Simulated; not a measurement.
## G0W0 on several functionals: GeSe (Pnma)

Aim: G0W0 for GeSe (Pnma) on several starting functionals, at one mesh, band count and screening cutoff.

Method: G0W0 on several functionals, plane waves, PAW.

The database entry behind the starting cell differs from later determinations by our own check (about 0.3 % short), so it need not match the best structure at ambient conditions.

In doubt: masses and optical values from hybrid runs of this build are listed as unsure (step 5), which bears on the screening that GW takes from such a start.

### 1. The structure

Symmetry: Pnma, No. 62, orthorhombic system. The conventional cell has a = 10.790 Å, b = 3.820 Å, c = 4.380 Å, α = 90.00°, β = 90.00°, γ = 90.00°. Ge has 3 Se at 2.54 to 2.58 Å nearest. Nearest to Se lie 3 Ge at 2.54 to 2.58 Å. Farther neighbours and most contacts between anions are not listed.

The cell and positions come from the Crystallography Open Database and are kept as given unless a step says otherwise. The default PAW set here is soft_2. Its files were made with PBE.

### 2. G0W0 on PBEsol

G0W0 replaces the xc potential by the self-energy, built once from these orbitals. Only a window of levels is corrected, while the sums run over the empty bands that the input names.

This step: G0W0 on PBEsol, plane waves, PAW.

Contents of input.yaml:

```yaml
crystal:
  lattice:
    - [10.79, 0.0, 0.0]
    - [0.0, 3.82, 0.0]
    - [0.0, 0.0, 4.38]
  atoms:
    - { symbol: Ge, position: [0.121, 0.75, 0.894] }
    - { symbol: Ge, position: [0.621, 0.75, 0.606] }
    - { symbol: Ge, position: [0.379, 0.25, 0.394] }
    - { symbol: Ge, position: [0.879, 0.25, 0.106] }
    - { symbol: Se, position: [0.852, 0.75, 0.497] }
    - { symbol: Se, position: [0.352, 0.75, 0.003] }
    - { symbol: Se, position: [0.648, 0.25, 0.997] }
    - { symbol: Se, position: [0.148, 0.25, 0.503] }
kpoints:
  mp_grid: { grid: [2, 4, 4] }
hamiltonian:
  xc: pbesol
scf:
  occupations: { method: fixed }
gw:
  n_empty_bands: 409
  ecut_chi: 100
  qp_bands: [v2, c2]
  qp_kpoints: band_edges
  screening: { model: contour_deformation }
```

Started as:

```bash
$ dft run input.yaml --threads 3 --pin off --max-ram 64512MiB --backend cuda --events-out ev --progress --plain --runs-dir out --devices 1 --max-vram 24GiB  # rebuilt from the run's record
```

Numbers of over 12 decimals in the logs are rounded to 6 here.

The program printed:

```text
GPUs: using 1 of 1 available (devices: 1).
Engine: dft, x86_64-unknown-linux-gnu
Pseudopotentials: kind: paw
Pseudopotential: Ge, paw, valence charge 14, recommended cutoff 420 eV (normal), Ge.paw
Pseudopotential: Se, paw, valence charge 16, recommended cutoff 420 eV (normal), Se.paw
Functional definition: PBEsol
  exchange = pbesol_x
  correlation = pbesol_c
device memory: the entry about to start is reckoned to put 3.3 GiB on a device that reports 69.1 GiB free (of which the cap on the GPU budget leaves the run 24.0 GiB)
GPU FFT provider: cuFFT
GPU libraries: cuBLAS 13.8.1, cuFFT 12.4.0, cuSOLVER 12.3.2
Crystal: 8 atoms, lattice volume = 180.534 Å³
Basis set: ecut = 420 eV, 3547 PW (Γ)
Bands: 72, of which v1, the nominal top of the filled ones, is band 60 counted from 1 (59 counted from 0)
Symmetry: 8 space group operations
Space group: Pnma (ITA 62), of the structure as read, at distance tolerance 5.7e-5 Å
k-points: 18 of 32
Non-local potential: Ge, projectors of the file, l = 0: 2, l = 1: 2, l = 2: 3, l = 3: 1
Non-local potential: Se, projectors of the file, l = 0: 2, l = 1: 2, l = 2: 3, l = 3: 1
PAW form: soft (Blöchl's): semilocal exchange-correlation on the pseudo side does not see the compensation charge
PAW frozen core: Ge, regenerated for the run's functional, and the local potential with it (the file was generated under x = pbe(κ = 0.804, μ = 0.219515), c = pbe(β = 0.066725))
PAW frozen core: Se, regenerated for the run's functional, and the local potential with it (the file was generated under x = pbe(κ = 0.804, μ = 0.219515), c = pbe(β = 0.066725))
PAW one-centre angular grid: Ge, 590 points (default); XC on 64 Gauss nodes
PAW one-centre angular grid: Se, 590 points (default); XC on 64 Gauss nodes
Initial density: superposition of atomic densities (neutral atoms: chi_scale 0, normalization atom), corrected by the library's trained network
Initial wavefunctions: pseudopotential atomic-orbital guess
GPU buffer pool allocated for 60750 grid points (all kernels)
GPU transforms: local potential and band sums: pruned to the plane-wave sphere, on 75×25×30
Functional: x = pbesol(κ = 0.804, μ = 0.123457), c = pbesol(β = 0.046)
SCF iter   1: F=—  HF=-38712.678703 eV  |F-HF|=—  |Δ(HF+E_count)|=         —  Δρ=2.68e-3  dr2=1.92e-2  ethr=1.77e-3  ⟨swp⟩=4.8  Hψ=3900  notcnv=0  defer=170
preconditioner: auto → Resta (q_TF=auto, 2.549 Å⁻¹)  ε∞=2.8  [insulator: Δε(μ)=0.650 eV  Ē_g=18.657 eV  n_scr=56 (ndim 8)  ℏωp=24.7 eV  f_vac=0.000  ε∞_Penn≈2.8]
SCF iter   2: F=—  HF=-38712.670879 eV  |F-HF|=—  |Δ(HF+E_count)|=   7.82e-3  Δρ=1.17e-3  dr2=2.35e-3  ethr=1.60e-5  ⟨swp⟩=3.0  Hψ=2618  notcnv=0  defer=174
SCF iter   3: F=—  HF=-38712.670882 eV  |F-HF|=—  |Δ(HF+E_count)|=   3.72e-6  Δρ=5.19e-4  dr2=4.26e-4  ethr=1.96e-6  ⟨swp⟩=2.0  Hψ=1433  notcnv=0  defer=174
SCF iter   4: F=—  HF=-38712.670934 eV  |F-HF|=—  |Δ(HF+E_count)|=   5.13e-5  Δρ=6.44e-5  dr2=7.43e-6  ethr=3.55e-7  ⟨swp⟩=2.0  Hψ=1554  notcnv=0  defer=103
SCF iter   5: F=—  HF=-38712.670937 eV  |F-HF|=—  |Δ(HF+E_count)|=   3.32e-6  Δρ=2.08e-5  dr2=5.35e-7  ethr=6.19e-9  ⟨swp⟩=2.0  Hψ=1914  notcnv=0  defer=102
SCF iter   6: F=—  HF=-38712.670938 eV  |F-HF|=—  |Δ(HF+E_count)|=   5.78e-7  Δρ=1.03e-5  dr2=1.77e-7  ethr=8.33e-11  ⟨swp⟩=8.4  Hψ=4860  notcnv=0
SCF iter   7: F=-38712.670937 eV  HF=-38712.670937 eV  |F-HF|=4.37e-11  |Δ(HF+E_count)|=   9.22e-8  Δρ=1.43e-6  dr2=3.16e-9  ethr=8.33e-11  ⟨swp⟩=3.0  Hψ=3044  notcnv=0
SCF 1 converged in 7 iterations: F = -38712.670937 eV  dr2 = 3.16e-9
  greatest PAW one-centre occupation: 1.000 electrons in one spin orbital (limit 2), on the Se atom at site 7 (counted from 0), in its partial waves of l = 2
device memory: the entry about to start is reckoned to put 4.1 GiB (of the 4.2 GiB reckoned in all, the device holds 0.1 GiB already) on a device that reports 68.9 GiB free (of which the cap on the GPU budget leaves the run 23.9 GiB)
NSCF: frozen V_eff on 18 k-points
the band table was solved once the SCF had ended and its energy, with any forces and stress, was formed, with the checks that follow a solve (4731 applications of the Hamiltonian). They found nothing against the state; the energy, forces and stress were not computed again (output.eigenvalues in the input reference)
device memory: the entry about to start is reckoned to put 5.3 GiB on a device that reports 69.0 GiB free (of which the cap on the GPU budget leaves the run 24.0 GiB)
NSCF: frozen V_eff on 18 k-points
G₀W₀ screening: q 1/18
[... further progress lines ...]
SCF converged after 7 iterations
Free energy (F): -38712.670937 eV
Harris-Foulkes:  -38712.670937 eV  (|F-HF|=4.37e-11)
Internal energy: -38712.670937 eV  (E = F + TS)
E sigma→0 (E₀):  -38712.670937 eV
Fermi energy:    8.662057 eV
--- Per-component energies (eV) ---
  E_band       = -2068.633701
  E_kinetic    = 912.951175
  E_local      = -18650.735946  (includes V_loc(G=0)·N_el)
  E_nonlocal   = -706.141471
  E_hartree    = 8686.336809
  E_xc         = -712.614660
  E_vxc        = -649.765750  (∫ρ·V_xc dr)
  E_paw        = -15369.260854  (= ΣΔE_a)
  E_vpaw       = -347.611485  (= ΣTr[D̂ρ^β])
  E_aug_tail   = -0.001235  (compensation charges beyond the density's cutoff)
  E_ewald      = -12880.910302
  E_core_change = 7.705547  (= ΣΔE_core)
  E_smearing   = -0.000000  (= −TS)
  E_closure    = -0.000000  (closes the sum)
  Σ components = -38712.670937   (vs F -38712.670937, Δ=0.00e0)
--- Band table (eV; the first three rows and the last of 18) ---
  k-point 0: bands = [... 56 lower, 7.4336, 7.6429, 7.9244, 8.6621, 9.3435, 11.3431, 11.4259, 11.4780, ... 8 higher]
  k-point 1: bands = [... 56 lower, 7.3856, 7.7351, 8.4163, 8.5307, 9.7443, 10.2209, 10.8106, 11.1374, ... 8 higher]
  k-point 2: bands = [... 56 lower, 7.7198, 7.7198, 8.3481, 8.3481, 10.0584, 10.0584, 10.8104, 10.8104, ... 8 higher]
  k-point 17: bands = [... 56 lower, 7.2527, 7.2527, 7.2527, 7.2527, 11.2561, 11.2561, 11.2561, 11.2561, ... 8 higher]
--- G₀W₀: contour deformation, 7 samples at zero and on the imaginary axis and 1 off it, 32 q-points, 409 empty bands' worth ---
  eigenvalues of the whole cell's RPA ε∞ on this k-mesh (on a slab, of 1 + 4πα/V) = 13.5695, 14.5604, 23.2593; static W/v taken at q = 0 is 0.061647
  bands read: the sum over 469 bands ends inside a degenerate multiplet in 14 slots, whose members it reads at an even weight; the widest, k=15: bands 469 to 472 (counted from 1) at 1/4 each
  gw.qp_kpoints: band_edges: 11 of 18 stored k-points solved, in 1 pass; an edge of the gap read off the rows below is read off those points alone
    valence top: of the k-points left out ik 10 came nearest to being solved in a further pass, in band 59 (counted from 1, as in the quasiparticle table): it holds the edge there only if its correction is more favourable than any solved in that band by at least 0.465 eV; those differ by 0.144 eV
    conduction bottom: of the k-points left out ik 5 came nearest to being solved in a further pass, in band 62 (counted from 1, as in the quasiparticle table): it holds the edge there only if its correction is more favourable than any solved in that band by at least 1.083 eV; those differ by 0.095 eV
    ik  band        ε_KS         Σx   Σc(E_QP)       V_xc       Z   E_QP_lin       E_QP  E_QP is
     0    59      7.9244   -16.2406     1.5071   -14.4311  0.7437     7.6201     7.6220  root
     0    60      8.6621   -16.4209     1.0430   -15.1456  0.7537     8.4289     8.4297  root
     0    61      9.3435    -8.6778    -3.4326   -12.2594  0.7712     9.4927     9.4924  root
     0    62     11.3431    -7.8878    -4.0206   -12.0352  0.7627    11.4702    11.4698  root
     1    59      8.4163   -16.6229     1.1255   -15.2642  0.7524     8.1822     8.1831  root
     1    60      8.5307   -16.3376     0.9255   -15.2078  0.7536     8.3258     8.3264  root
     1    61      9.7443    -8.7069    -3.5712   -12.4569  0.7695     9.9235     9.9231  root
     1    62     10.2209    -9.4739    -3.6144   -13.3098  0.7694    10.4432    10.4425  root
     2    59      8.3481   -15.6384     0.6412   -14.8358  0.7572     8.1863     8.1867  root
     2    60      8.3481   -15.6384     0.6412   -14.8358  0.7572     8.1863     8.1867  root
     2    61     10.0584    -9.9770    -3.3570   -13.5095  0.7679    10.2343    10.2339  root
     2    62     10.0584    -9.9770    -3.3570   -13.5095  0.7679    10.2343    10.2339  root
     3    59      7.9772   -15.8479     1.2371   -14.3296  0.7478     7.6945     7.6961  root
     3    60      8.1815   -16.1648     1.0090   -14.9202  0.7519     7.9450     7.9459  root
     3    61      9.7911    -8.6755    -3.6523   -12.5164  0.7696     9.9803     9.9797  root
     3    62      9.8606    -8.8260    -3.5227   -12.5200  0.7698    10.0322    10.0318  root
     4    59      7.7071   -15.9479     1.3729   -14.2913  0.7441     7.4217     7.4234  root
     4    60      8.0631   -16.0175     1.1605   -14.5960  0.7500     7.8009     7.8022  root
     4    61      9.7092    -9.4140    -3.5141   -13.1453  0.7709     9.9271     9.9264  root
     4    62     10.3560    -8.6285    -3.7378   -12.5491  0.7654    10.5393    10.5388  root
     6    59      7.5257   -16.1284     1.3514   -14.5013  0.7449     7.2484     7.2500  root
     6    60      7.5257   -16.1284     1.3514   -14.5013  0.7449     7.2484     7.2500  root
     6    61      9.8310    -8.3438    -3.5474   -12.0324  0.7714     9.9724     9.9722  root
     6    62      9.8310    -8.3438    -3.5474   -12.0324  0.7714     9.9724     9.9722  root
[...]
12    59      8.2563   -16.4349     1.1708   -15.0053  0.7514     7.9965     7.9976  root
    12    60      8.2563   -16.4349     1.1708   -15.0053  0.7514     7.9965     7.9976  root
    12    61     10.2414    -9.2136    -3.6121   -13.0160  0.7657    10.4323    10.4317  root
    12    62     10.2414    -9.2136    -3.6121   -13.0160  0.7657    10.4323    10.4317  root
    15    59      7.1311   -15.5132     1.3686   -13.8607  0.7407     6.8453     6.8472  root
    15    60      7.1311   -15.5132     1.3686   -13.8607  0.7407     6.8453     6.8472  root
    15    61     10.1868    -9.3735    -3.5947   -13.1591  0.7670    10.3784    10.3778  root
    15    62     10.1868    -9.3735    -3.5947   -13.1591  0.7670    10.3784    10.3778  root
```

Wall time 26 s (1 × NVIDIA H100 80GB HBM3 (shared by 3 runs) with 3 threads of AMD EPYC 7R13 (Zen 3), shared host); peak memory 2.2 GiB; 41 s of CPU time.

In the SCF lines HF is the Harris–Foulkes energy and dr2 the Hartree energy of the density residual, in eV; the loop may stop once dr2 is under the threshold and the program's other checks hold. Hψ counts applications of the Hamiltonian.

This step gave:

| Property | Result |
| --- | --- |
| bands summed | 469 |
| RPA ε∞ on this mesh (eigenvalues) | 13.57, 14.56, 23.26 |
| plane waves in the screening matrix | 397 |
| q-points in the mesh | 32 |
| G0W0 gap on the mesh | 1.063 eV |
| k of the valence top | 0, 0, 0 |
| k of the conduction bottom | 0, 0, 0 |
| starting gap on the mesh | 0.6815 eV |
| Z at the valence top | 0.7537 |
| Z at the conduction bottom | 0.7712 |
| least direct G0W0 gap on the computed points | 1.063 eV |

The gap on the mesh goes from 0.68 eV to 1.06 eV, a correction of +0.38 eV. Between the two edge states, bare exchange in place of the xc potential would open the gap by 4.86 eV, and correlation takes back 4.48 eV.

### 3. G0W0 on LDA

One-shot GW remembers its start. Another functional's orbitals and levels show by how much.

This step: G0W0 on LDA, plane waves, PAW.

Changes to input.yaml since step 2:

```diff
@@ -17,3 +17,3 @@
 hamiltonian:
-  xc: pbesol
+  xc: lda
 scf:
```

The program printed:

```text
GPUs: using 1 of 1 available (devices: 1).
[...]
GPU FFT provider: cuFFT
GPU libraries: cuBLAS 13.8.1, cuFFT 12.4.0, cuSOLVER 12.3.2
Crystal: 8 atoms, lattice volume = 180.534 Å³
Basis set: ecut = 420 eV, 3547 PW (Γ)
Bands: 72, of which v1, the nominal top of the filled ones, is band 60 counted from 1 (59 counted from 0)
Symmetry: 8 space group operations
[...]
k-points: 18 of 32
[...]
GPU buffer pool allocated for 60750 grid points (all kernels)
[...]
SCF iter   1: F=—  HF=-38397.658730 eV  |F-HF|=—  |Δ(HF+E_count)|=         —  Δρ=4.56e-3  dr2=2.26e-2  ethr=1.77e-3  ⟨swp⟩=4.7  Hψ=3897  notcnv=0  defer=169
[...]
SCF iter   7: F=-38397.647353 eV  HF=-38397.647353 eV  |F-HF|=7.28e-9  |Δ(HF+E_count)|=   1.27e-8  Δρ=2.13e-6  dr2=9.03e-9  ethr=8.33e-11  ⟨swp⟩=8.4  Hψ=4464  notcnv=0
SCF 1 converged in 7 iterations: F = -38397.647353 eV  dr2 = 9.03e-9
[...]
NSCF: frozen V_eff on 18 k-points
[...]
G₀W₀ screening: q 1/18
[... further progress lines ...]
SCF converged after 7 iterations
Free energy (F): -38397.647353 eV
[...]
Internal energy: -38397.647353 eV  (E = F + TS)
E sigma→0 (E₀):  -38397.647353 eV
Fermi energy:    8.462061 eV
[...]
--- Band table (eV; the first three rows and the last of 18) ---
  k-point 0: bands = [... 56 lower, 7.2640, 7.4490, 7.7418, 8.4621, 9.1456, 11.1833, 11.2563, 11.2633, ... 8 higher]
  k-point 1: bands = [... 56 lower, 7.2189, 7.5450, 8.2191, 8.3204, 9.5429, 10.0115, 10.6086, 10.9369, ... 8 higher]
  k-point 2: bands = [... 56 lower, 7.5176, 7.5176, 8.1411, 8.1411, 9.8460, 9.8460, 10.5793, 10.5793, ... 8 higher]
  k-point 17: bands = [... 56 lower, 7.0697, 7.0697, 7.0697, 7.0697, 11.0704, 11.0704, 11.0704, 11.0704, ... 8 higher]
[...]
0    59      7.7418   -16.3138     1.4575   -14.7068  0.7430     7.5920     7.5924  root
     0    60      8.4621   -16.5025     1.0018   -15.4365  0.7528     8.3978     8.3979  root
     0    61      9.1456    -8.7313    -3.4805   -12.5262  0.7706     9.4614     9.4600  root
     0    62     11.1833    -7.9913    -4.0750   -12.3300  0.7611    11.4484    11.4470  root
     1    59      8.2191   -16.7100     1.0863   -15.5567  0.7515     8.1521     8.1522  root
     1    60      8.3204   -16.4025     0.8878   -15.4847  0.7525     8.2904     8.2904  root
     1    61      9.5429    -8.7662    -3.6186   -12.7307  0.7688     9.8907     9.8888  root
     1    62     10.0115    -9.5353    -3.6563   -13.5868  0.7686    10.4093    10.4067  root
[...]
15    59      6.9353   -15.5908     1.3250   -14.1406  0.7398     6.8097     6.8101  root
    15    60      6.9353   -15.5908     1.3250   -14.1406  0.7398     6.8097     6.8101  root
    15    61      9.9855    -9.4367    -3.6437   -13.4394  0.7663    10.3468    10.3445  root
    15    62      9.9855    -9.4367    -3.6437   -13.4394  0.7663    10.3468    10.3445  root
```

Elapsed: 34 s, on 1 × NVIDIA H100 80GB HBM3 (shared by 3 runs) with 3 threads; peak memory 2.2 GiB.

Numbers from this step:

| Quantity | Value |
| --- | --- |
| bands summed | 469 |
| RPA ε∞ on this mesh (eigenvalues) | 13.52, 14.54, 23.12 |
| plane waves in the screening matrix | 397 |
| q-points in the mesh | 32 |
| G0W0 gap on the mesh | 1.062 eV |
| k of the valence top | 0, 0, 0 |
| k of the conduction bottom | 0, 0, 0 |
| starting gap on the mesh | 0.6835 eV |
| Z at the valence top | 0.7528 |
| Z at the conduction bottom | 0.7706 |
| least direct G0W0 gap on the computed points | 1.062 eV |

Against the run with 2×4×4 mesh, 409 empty bands, screening to 100 eV on PBEsol, the gap moves by −0.001 eV.

### 4. G0W0 on PBE

This step: G0W0 on PBE, plane waves, PAW.

Changes to input.yaml since step 3:

```diff
@@ -17,3 +17,3 @@
 hamiltonian:
-  xc: lda
+  xc: pbe
 scf:
```

The program printed:

```text
GPUs: using 1 of 1 available (devices: 1).
[...]
GPU FFT provider: cuFFT
GPU libraries: cuBLAS 13.8.1, cuFFT 12.4.0, cuSOLVER 12.3.2
Crystal: 8 atoms, lattice volume = 180.534 Å³
Basis set: ecut = 420 eV, 3547 PW (Γ)
Bands: 72, of which v1, the nominal top of the filled ones, is band 60 counted from 1 (59 counted from 0)
Symmetry: 8 space group operations
[...]
k-points: 18 of 32
[...]
1    62     10.4118    -9.4416    -3.6044   -13.1510  0.7701    10.5169    10.5167  root
[...]
15    59      7.2763   -15.5597     1.4165   -13.7629  0.7418     6.8925     6.8960  root
    15    60      7.2763   -15.5597     1.4165   -13.7629  0.7418     6.8925     6.8960  root
    15    61     10.3731    -9.3487    -3.5731   -12.9991  0.7679    10.4506    10.4504  root
    15    62     10.3731    -9.3487    -3.5731   -12.9991  0.7679    10.4506    10.4504  root
[key lines of the parts left out:]
SCF converged after 6 iterations
Free energy (F): -39057.959961 eV
Fermi energy:    8.793721 eV
```

It took 20 s on 1 × NVIDIA H100 80GB HBM3 (shared by 3 runs) with 3 threads; peak memory 2.2 GiB; 34 s of CPU time.

Numbers from this step:

- bands summed: 469
- RPA ε∞ on this mesh (eigenvalues): 13.16, 14.10, 21.60
- plane waves in the screening matrix: 397
- G0W0 gap on the mesh: 1.075 eV
- k of the valence top: 0, 0, 0
- k of the conduction bottom: 0, 0, 0
- starting gap on the mesh: 0.7349 eV
- least direct G0W0 gap on the computed points: 1.075 eV

Against the run with 2×4×4 mesh, 409 empty bands, screening to 100 eV on LDA, the gap moves by +0.013 eV, while the start moved by +0.05 eV.

### 5. G0W0 on HSE06

This step: G0W0 on HSE06, plane waves, PAW.

Changes to input.yaml since step 4:

```diff
@@ -17,3 +17,3 @@
 hamiltonian:
-  xc: pbe
+  xc: hse06
 scf:
```

The program printed:

```text
GPUs: using 1 of 1 available (devices: 1).
[...]
davidson cushion auto → on  (no smearing: the cushion is to keep the highest requested band from converging to the state above it; pin scf.eigensolver.cushion to override)
[...]
GPU FFT provider: cuFFT
GPU libraries: cuBLAS 13.8.1, cuFFT 12.4.0, cuSOLVER 12.3.2
Crystal: 8 atoms, lattice volume = 180.534 Å³
Basis set: ecut = 420 eV, 3547 PW (Γ)
[...]
1    61     10.1461    -8.3999    -3.5145   -11.8864  0.7937    10.1181    10.1181  root
     1    62     10.6622    -9.1153    -3.6143   -12.7328  0.7935    10.6655    10.6655  root
[...]
15    59      6.8213   -15.5296     1.3299   -14.1229  0.7693     6.7445     6.7447  root
    15    60      6.8213   -15.5296     1.3299   -14.1229  0.7693     6.7445     6.7447  root
    15    61     10.5956    -8.9540    -3.5470   -12.4853  0.7916    10.5799    10.5799  root
    15    62     10.5956    -8.9540    -3.5470   -12.4853  0.7916    10.5799    10.5799  root
[key lines of the parts left out:]
Free energy (F): -39066.972655 eV
Fermi energy:    8.459093 eV
```

Run time: 1.7 min. Hardware: 1 × NVIDIA H100 80GB HBM3 (shared by 3 runs) with 3 threads; peak memory 2.9 GiB.

Numbers from this step:

```
bands summed                                 : 469
RPA ε∞ on this mesh (eigenvalues)            : 10.47, 11.07, 14.15
plane waves in the screening matrix          : 397
G0W0 gap on the mesh                         : 1.268 eV
k of the valence top                         : 0, 0, 0
k of the conduction bottom                   : 0, 0, 0
starting gap on the mesh                     : 1.244 eV
least direct G0W0 gap on the computed points : 1.268 eV
```

Against the run with 2×4×4 mesh, 409 empty bands, screening to 100 eV on PBE, the gap moves by +0.19 eV, while the start moved by +0.51 eV.

(Part 1 of 2 ends here.)

[Paths, hosts, dates, memory and timing lines, banners, echoed tables and standing remarks are left out of the program output.]

[Logs are printed without paths, hosts, clocks, repeated set-up lines and the standing remarks that a program may print on its own settings, such as how far it seeks lower states.]

[Runs of the session that timed out or met a known fault of the program may be left out.]

[Cells called generated may have been cut or substituted from an entry of the Crystallography Open Database or the Materials Project.]

[Hosts, paths, dates, database ids (printed as entryN), source tags and the programs' standing remarks are cut or masked in the printed files.]
